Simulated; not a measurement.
# The substitutional impurity Rh_Be in Be3N2 (P6_3/mmc) at charge +1, part 2 of 2

One charge state (+1) of a substitutional impurity in Be3N2 (P6_3/mmc), run in a cell of 120 host atoms with 1 Be taken out and 1 Rh put in.

Plane-wave PAW DFT, PBEsol; relaxation and single points of a defect supercell at fixed charge in a uniform background.

So far: Starting point; Geometry, PBEsol.

**2. Geometry, PBEsol (continued)**

Level of this step: plane-wave PAW DFT, PBEsol; relaxation of all atoms of a defect supercell at fixed charge in a uniform background.

Step by step (22 of 29):

| step | energy less that of the first step (eV) | largest force component (eV/Å) |
| --- | --- | --- |
| 1 | 0.0000 | 9.8987 |
| 2 | -4.9510 | 2.9649 |
| 4 | -6.3926 | 0.3279 |
| 5 | -6.4292 | 0.1299 |
| 6 | -6.4126 | 0.4142 |
| 8 | -6.4591 | 0.1014 |
| 9 | -6.4509 | 0.3132 |
| 10 | -6.4919 | 0.0602 |
| 12 | -6.5167 | 0.0931 |
| 13 | -6.5059 | 0.2057 |
| 14 | -6.5225 | 0.0543 |
| 16 | -6.5236 | 0.1783 |
| 17 | -6.5360 | 0.0452 |
| 18 | -6.5416 | 0.0526 |
| 20 | -6.5588 | 0.0849 |
| 21 | -6.5585 | 0.1232 |
| 22 | -6.5608 | 0.0408 |
| 24 | -6.5642 | 0.0658 |
| 25 | -6.5685 | 0.0302 |
| 26 | -6.5686 | 0.0309 |
| 28 | -6.5687 | 0.0239 |
| 29 | -6.5688 | 0.0048 |

Relaxation steps 6, 9, 13, 16, 21, 23 were tried and not accepted.

The atoms that moved most (Å, from the sites as typed, ahead of the random displacement, the mean shift of all atoms taken out):

| atom | dx | dy | dz | length |
| --- | --- | --- | --- | --- |
| Be17 | -0.066 | -0.063 | -0.279 | 0.293 |
| Be77 | 0.098 | -0.029 | -0.274 | 0.293 |
| Be107 | -0.026 | 0.090 | -0.276 | 0.291 |
| Be48 | -0.098 | -0.029 | 0.259 | 0.279 |
| Be108 | 0.027 | 0.089 | 0.262 | 0.278 |
| Be18 | 0.065 | -0.063 | 0.263 | 0.278 |
| N112 | 0.000 | -0.004 | -0.263 | 0.263 |
| N119 | 0.201 | 0.109 | 0.000 | 0.229 |

The largest force component ends at 0.0048 eV/Å, within the tolerance of 0.02 eV/Å. The energy fell by 6.57 eV, counted from the randomly displaced start.

Neighbours of Rh106 at the end:

| atom | distance (Å) |
| --- | --- |
| N118 | 1.855 |
| N119 | 1.855 |
| N30 | 1.860 |
| Be95 | 2.390 |
| Be94 | 2.391 |
| Be6 | 2.408 |
| Be97 | 2.425 |
| Be98 | 2.426 |
| Be9 | 2.442 |

**3. Single point on the relaxed structure**

Defect states can disperse in a cell of this size, so the energy is taken again at a 2×2×2 shifted mesh, on the relaxed structure. This run also reports how far each state near the gap is spread.

The sampling is now a 2×2×2 shifted mesh.

The input, qp1.point/input.yaml:

```yaml
crystal:
  checkpoint: "../qp1.relax.run"
  host: checkpoint
total_charge: 1
basis:
  ecutwfc: 420
  xc_grid: 2
hamiltonian:
  xc: pbesol
kpoints:
  mp_grid: { grid: [2, 2, 2], shift: [0.5, 0.5, 0.5] }
scf:
  occupations: { method: fermi_dirac, width: 0.01 }
  max_iter: 80
output:
  forces: true
  eigenvalues: true
  charged_corrections:
    epsilon: [4.54, 4.54, 5.47]
    static_epsilon: [11.71, 11.71, 32.82]
    defect_position: [0.5, 0.5, 0.75]
  eigenstates: { localisation: true }
  populations: true
  band_densities: [{ bands: [v1, v1] }, { bands: [c1, c1] }]
  write_density: true
  write_potential: true
  volumetric_format: npy
checkpoint:
  read: "../qp1.relax.run"
  write: "../qp1.point.run"
  compress: false
  write_wavefunctions: false
  write_every: 100000
```

Started as:

```
dft run input.yaml --threads 8 --pin off --max-ram 22609MiB --backend cpu --events-out ev --progress --plain --runs-dir out
```

Numbers of over 12 decimals in the logs are rounded to 6 here.

The program printed:

```text
[...]
crystal.checkpoint: the structure is that of <dir>, a `relax` run, at its step 29: its result, under pbesol at a charge of 1 e; 120 atoms read, 0 with a starting moment; crystal.structure_sha256 for this input is
[...]
Crystal: 120 atoms, lattice volume = 812.349 Å³
Basis set: ecut = 420 eV, 15933 PW (Γ), exchange–correlation on 144×144×144 points (8 copies of the dense FFT grid, shifted against one another)
Bands: 319, of which v1, the nominal top of the filled ones, is band 199 counted from 1 (198 counted from 0)
Symmetry: 1 space group operations
[...]
k-points: 4 of 8 (time reversal used)
[...]
Stability of the state it starts from, as read at its close in the unpolarized treatment: not read negative (Ritz values of 1 − χ₀K, real part plus size of imaginary part, from 1.2 to 1.9, by its mixing steps under no symmetry)
[...]
iter 1 solved again at ethr=4.32e-7 eV; its pass at ethr=3.10e-3 eV (dr2=1.72e-3 eV) is discarded
[...]
SCF iter   6: F=-31056.892464 eV  HF=-31056.892464 eV  |F-HF|=4.35e-9  |Δ(HF+E_count)|=   1.76e-8  Δρ=9.88e-7  dr2=6.62e-9  ethr=1.96e-11  ⟨swp⟩=19.0  Hψ=9536  notcnv=0
SCF 1 converged in 6 iterations: F = -31056.892464 eV  dr2 = 6.62e-9
[...]
SCF converged after 6 iterations
Free energy (F): -31056.892464 eV
[...]
Internal energy: -31056.892464 eV  (E = F + TS)
E sigma→0 (E₀):  -31056.892464 eV
Fermi energy:    9.689671 eV
[...]
--- Forces (eV/Å), atoms counted from 1 ---
  atom   1  Be     0.00060366    -0.00287664    -0.00034046
  atom   2  Be    -0.00080141    -0.00512009     0.00180523
  [... 3 atoms left out ...]
  atom   6  Be     0.00229620     0.00233910     0.00997801
  [... 2 atoms left out ...]
  atom   9  Be    -0.00044013     0.00660854    -0.01186501
  [... 20 atoms left out ...]
  atom  30  N     -0.00141593     0.00868859    -0.00447995
  [... 63 atoms left out ...]
  atom  94  Be     0.00586934     0.00097206    -0.00028285
  atom  95  Be    -0.00399907    -0.00101403    -0.00141255
  [... 1 atom left out ...]
  atom  97  Be     0.00377119     0.00103204    -0.00087564
  atom  98  Be    -0.00538504     0.00312089     0.00011906
  [... 7 atoms left out ...]
  atom 106  Rh     0.00153942    -0.12274429    -0.00228216
  [... 11 atoms left out ...]
  atom 118  N      0.05008903     0.02897479    -0.00483511
  atom 119  N     -0.05292659     0.02946533    -0.01138157
  [... 1 atom left out ...]
  max |Σ_I F_I| component: 1.01e-5 eV/Å
[...]
F Makov-Payne    = n/a  (the rows are of the electrons' constant alone; dft place-levels tells what screens the charge)
[...]
--- Band table (eV) ---
[...]
[... further k-points left out ...]
--- Löwdin populations: 120 sites ---
  site symbol       q [e]
     0     Be      0.5181
     1     Be      0.5198
  [... 3 atoms left out ...]
     5     Be      0.5136
  [... 2 atoms left out ...]
     8     Be      0.5117
  [... 20 atoms left out ...]
    29      N      6.4211
  [... 63 atoms left out ...]
    93     Be      0.5139
    94     Be      0.5140
  [... 1 atom left out ...]
    96     Be      0.5118
    97     Be      0.5118
  [... 7 atoms left out ...]
   105     Rh     16.5703
  [... 11 atoms left out ...]
   117      N      6.4189
   118      N      6.4191
  [... 1 atom left out ...]
  spilling = 0.046754 (of n_electrons = 398.000000)
--- Band densities, each state counted as filled ---
  window                                       electrons  max residual (eV)  cut levels
  bands: [v1, v1]                               2.000000            7.8e-10           0
  bands: [c1, c1]                               2.000000             1.9e-5           0
```

Wall time 90 s (8 threads of Arm Neoverse V2, shared host); peak memory 4.8 GiB.

Reading the cycles: dr2 is the Hartree energy of the density residual (eV), the measure of convergence; HF is the Harris–Foulkes estimate of the energy, which meets the free energy F at convergence.

Under PBEsol at a 2×2×2 shifted mesh the largest force component on this structure is 0.12 eV/Å, so it isn't at rest in these settings.

From eigenstates.tsv, first k-point; energies on the run's zero. The participation number counts the atoms that a state is spread over, of 120; bands count from 0.

| spin | band | energy (eV) | occupation | participation | largest share on | share |
| --- | --- | --- | --- | --- | --- | --- |
| both | 193 | 7.762 | 2.00 | 46.3 | N25 | 0.06 |
| both | 194 | 7.830 | 2.00 | 34.0 | N116 | 0.10 |
| both | 195 | 8.063 | 2.00 | 40.6 | N85 | 0.06 |
| both | 196 | 8.264 | 2.00 | 4.7 | Rh106 | 0.43 |
| both | 197 | 8.313 | 2.00 | 5.3 | Rh106 | 0.41 |
| both | 198 | 9.469 | 2.00 | 5.0 | Rh106 | 0.39 |
| both | 199 | 9.919 | 0.00 | 4.9 | Rh106 | 0.40 |
| both | 200 | 9.995 | 0.00 | 4.8 | Rh106 | 0.41 |
| both | 201 | 12.655 | 0.00 | 107.4 | Be16 | 0.02 |
| both | 202 | 12.731 | 0.00 | 87.9 | Be43 | 0.02 |
| both | 203 | 12.852 | 0.00 | 86.8 | Be13 | 0.02 |

Under PBEsol at the first k-point of a 2×2×2 shifted mesh, the highest filled state is spread over 5 of 120 atoms, and the lowest empty one, 0.45 eV above it, is spread over 5 of 120 atoms.

Löwdin populations of the atoms near the centre, and their excess over far atoms of the same element, which can also hold differences between inequivalent host sites (the log counts sites from 0):

| atom | distance from the centre (Å) | electrons | excess |
| --- | --- | --- | --- |
| Rh106 | 0.04 | 16.570 | - |
| N30 | 1.84 | 6.421 | -0.409 |
| N119 | 1.86 | 6.419 | -0.411 |
| N118 | 1.87 | 6.419 | -0.411 |
| Be9 | 2.41 | 0.512 | -0.006 |
| Be98 | 2.41 | 0.512 | -0.006 |
| Be6 | 2.41 | 0.514 | -0.004 |
| Be95 | 2.41 | 0.514 | -0.004 |

Smooth density of the highest filled band in the ab plane at fractional z = 0.750, through the centre, with atoms of Be and N and Rh within 0.45 Å of it.

Values in Å⁻³, 13 rows by 16 columns, each cell a mean:
```
0.00 0.00 0.00 0.00 0.00 0.00 0.00 0.00 0.00 0.00 0.00 0.00 0.00 0.00 0.00 0.00
0.00 0.00 0.00 0.00 0.00 0.00 0.00 0.00 0.00 0.00 0.00 0.00 0.00 0.00 0.00 0.00
0.00 0.00 0.00 0.00 0.00 0.00 0.00 0.00 0.01 0.00 0.00 0.00 0.00 0.00 0.00 0.00
0.00 0.00 0.00 0.00 0.00 0.00 0.00 0.02 0.02 0.00 0.00 0.00 0.00 0.00 0.00 0.00
0.00 0.00 0.00 0.00 0.00 0.00 0.00 0.01 0.02 0.01 0.00 0.00 0.00 0.00 0.00 0.01
0.00 0.00 0.00 0.00 0.00 0.00 0.00 0.07 0.19 0.14 0.01 0.00 0.01 0.00 0.00 0.00
0.00 0.00 0.00 0.00 0.00 0.00 0.05 0.26 0.30 0.08 0.02 0.03 0.01 0.00 0.00 0.00
0.00 0.00 0.00 0.00 0.00 0.00 0.03 0.14 0.06 0.00 0.00 0.01 0.00 0.00 0.00 0.00
0.00 0.00 0.00 0.00 0.01 0.03 0.01 0.00 0.00 0.00 0.00 0.00 0.00 0.01 0.00 0.00
0.00 0.00 0.00 0.01 0.03 0.01 0.00 0.00 0.00 0.00 0.00 0.00 0.00 0.00 0.00 0.00
0.01 0.00 0.00 0.00 0.00 0.00 0.00 0.00 0.00 0.00 0.00 0.00 0.00 0.00 0.00 0.00
0.00 0.00 0.00 0.00 0.00 0.00 0.00 0.00 0.00 0.00 0.00 0.00 0.00 0.00 0.00 0.00
0.00 0.00 0.00 0.00 0.00 0.00 0.00 0.00 0.00 0.00 0.00 0.00 0.00 0.00 0.00 0.00
```
Columns run along a (9.8 Å), rows up along b (9.8 Å). Atoms in or near the plane, at fractional coordinates: Be at (0.00, 0.00), Be at (0.16, 0.33), Be at (0.33, 0.16), N at (0.00, 0.16), N at (0.16, 0.00), N at (0.31, 0.31), Be at (0.00, 0.50), Be at (0.17, 0.83), Be at (0.32, 0.67), N at (0.00, 0.67), N at (0.17, 0.50), N at (0.33, 0.84), Be at (0.50, 0.00), Be at (0.67, 0.32) and more.

Smooth density of the lowest empty band in the ab plane at fractional z = 0.750, through the centre, with atoms of Be and N and Rh within 0.45 Å of it.

Ten even steps from '_' (0.0 Å⁻³) to '@' (1.3 Å⁻³), each cell a mean:
```
________________________________________________________
________________________________________________________
________________________________________________________
________________________________________________________
________________________________________________________
________________________________________________________
________________________..::..__________________________
__________________________..::..________________________
____________________________..__________________________
____________________________..::________________________
____________________________@@--::____..________________
______________________..::--**@@==__::::....____________
______________________::==----________..::______________
__________________________==::__________________________
__________________________..____________________________
________________..______________________________________
______________......____________________________________
__________________..____________________________________
________________________________________________________
________________________________________________________
________________________________________________________
________________________________________________________
________________________________________________________
________________________________________________________
```
Columns run along a (9.8 Å), rows up along b (9.8 Å). Atoms in or near the plane, at fractional coordinates: Be at (0.00, 0.00), Be at (0.16, 0.33), Be at (0.33, 0.16), N at (0.00, 0.16), N at (0.16, 0.00), N at (0.31, 0.31), Be at (0.00, 0.50), Be at (0.17, 0.83), Be at (0.32, 0.67), N at (0.00, 0.67), N at (0.17, 0.50), N at (0.33, 0.84), Be at (0.50, 0.00), Be at (0.67, 0.32) and more.

Electrostatic potential energy in the ab plane at fractional z = 0.750, through the centre, with atoms of Be and N and Rh within 0.45 Å of it. With pseudopotentials it is smooth inside the atoms' cores, unlike the true potential.

Values in eV, 13 rows by 16 columns, each cell a mean:
```
 -9  -5 -31  -5  10  11   4 -16  -8  -2 -27  -5   9  11   4 -18
 11   7 -14 -17  -3 -33 -15   9  11   8 -11 -17  -3 -30 -13   9
 11  -1 -23  -6 -17 -32   2  11   7   1 -14  -3 -18 -35   0  11
-25  -3   8  11   2 -13  -2 -16 -41  -3   9  11   5 -12  -9  -2
-35   5  12   9 -11 -20  -1 -29 -22   3   9  10  -4 -21  -3 -32
-11   1  -3 -14   3   8   7 -17 -44 -29  -1 -15  -2   8  10  -2
-28  -6 -46 -26  10  10  -8 -55 -57 -21 -35 -43   3  12   8 -22
  6   5  -8  -1   8   2  -9 -28 -11   6  -6  -3   8  -1  -4  -1
 12   1 -24 -11 -21 -45  -4   9  11   5 -20 -17 -12 -49 -14  11
  2  -1  -3   4 -22 -15   5   9   1   0  -6   5  -3 -12   2   9
-43   1  12  11  -1 -22  -7 -24 -45   0  11  11  -3 -29 -10 -24
-11   8  10   6  -6 -10   4 -17 -10   7  10   4  -6  -8   4 -20
-27  -4 -30 -29   7  11  10 -11 -29  -5 -33 -32   7  12  10 -10
```
Columns run along a (9.8 Å; values clipped at the 3rd and 97th percentile), rows up along b (9.8 Å). Atoms in or near the plane, at fractional coordinates: Be at (0.00, 0.00), Be at (0.16, 0.33), Be at (0.33, 0.16), N at (0.00, 0.16), N at (0.16, 0.00), N at (0.31, 0.31), Be at (0.00, 0.50), Be at (0.17, 0.83), Be at (0.32, 0.67), N at (0.00, 0.67), N at (0.17, 0.50), N at (0.33, 0.84), Be at (0.50, 0.00), Be at (0.67, 0.32) and more.

From the caveats of place-levels on the PBEsol run of this state at a 2×2×2 shifted mesh, each cut to its opening words:

- charge +1: its displacements don't fall off away from the defect: farther atoms stand 0.11 Å off the host's places

**4. What came out**

```json
{
 "charge": "+1",
 "total moment": "none, the run has no spin polarisation",
 "energy over the lowest state of this charge, uncorrected": "0.18 eV",
 "energy gained in the first finished relaxation of this state as set up": "6.57 eV, from the randomly displaced start",
 "largest displacement from the ideal sites": "0.29 Å",
 "neighbours of Rh106": "N 1.86, N 1.86, N 1.86, Be 2.39, Be 2.39, Be 2.41, Be 2.42, Be 2.43, Be 2.44 Å",
 "correction by place-levels, image charge and alignment (PBEsol)": "0.53 eV",
 "move of Rh106 off its site": "0.04 Å",
 "highest filled state at the first k-point": "spread over 5 of 120 atoms",
 "lowest empty state at the first k-point": "0.45 eV above it, spread over 5 of 120 atoms"
}
```

**Reading.** At charge +1 the cell relaxes by 6.57 eV from its start (a figure that depends in part on that start) in its first finished relaxation; after the last one (PBEsol) atoms stand up to 0.29 Å from the ideal sites; at the first k-point the highest filled state is spread over 5 of 120 atoms and the lowest empty one lies 0.45 eV above it. place-levels (PBEsol) holds charge +1 at 2 μB (lowest), 0 μB (0.20 eV over the lowest) and 4 μB (1.37 eV over the lowest), and puts (+2/+1) at 0.95 eV and (+1/0) at 1.46 eV above the valence top, with a gap of 3.25 eV. Another run of this charge, with another spin or start, lies 0.18 eV lower under PBEsol at a 2×2×2 shifted mesh, a margin that sampling or further relaxation can turn. The energy fell by 6.569 eV from the randomly displaced start; against the sites as typed, Be17 ends farthest off, by 0.29 Å, once the mean shift is taken out. Limits: PBEsol makes the gap too small and tends to spread out bound carriers; spin–orbit coupling, which can matter with heavy atoms, is left out; force components of up to 0.12 eV/Å remain in a run at the final settings.

[Logs are printed without paths, hosts, clocks, repeated set-up lines and the standing remarks that a program may print on its own settings, such as how far it seeks lower states.]

[Hosts, paths, dates, database ids (printed as entryN), source tags and the programs' standing remarks are cut or masked in the printed files.]

[A defect's name tells the site on which it was built; relaxed atoms can leave that site.]

[For some hosts the program warned that the k-mesh of the response run may be too coarse for force constants and the static dielectric constant; such warnings are not shown here.]
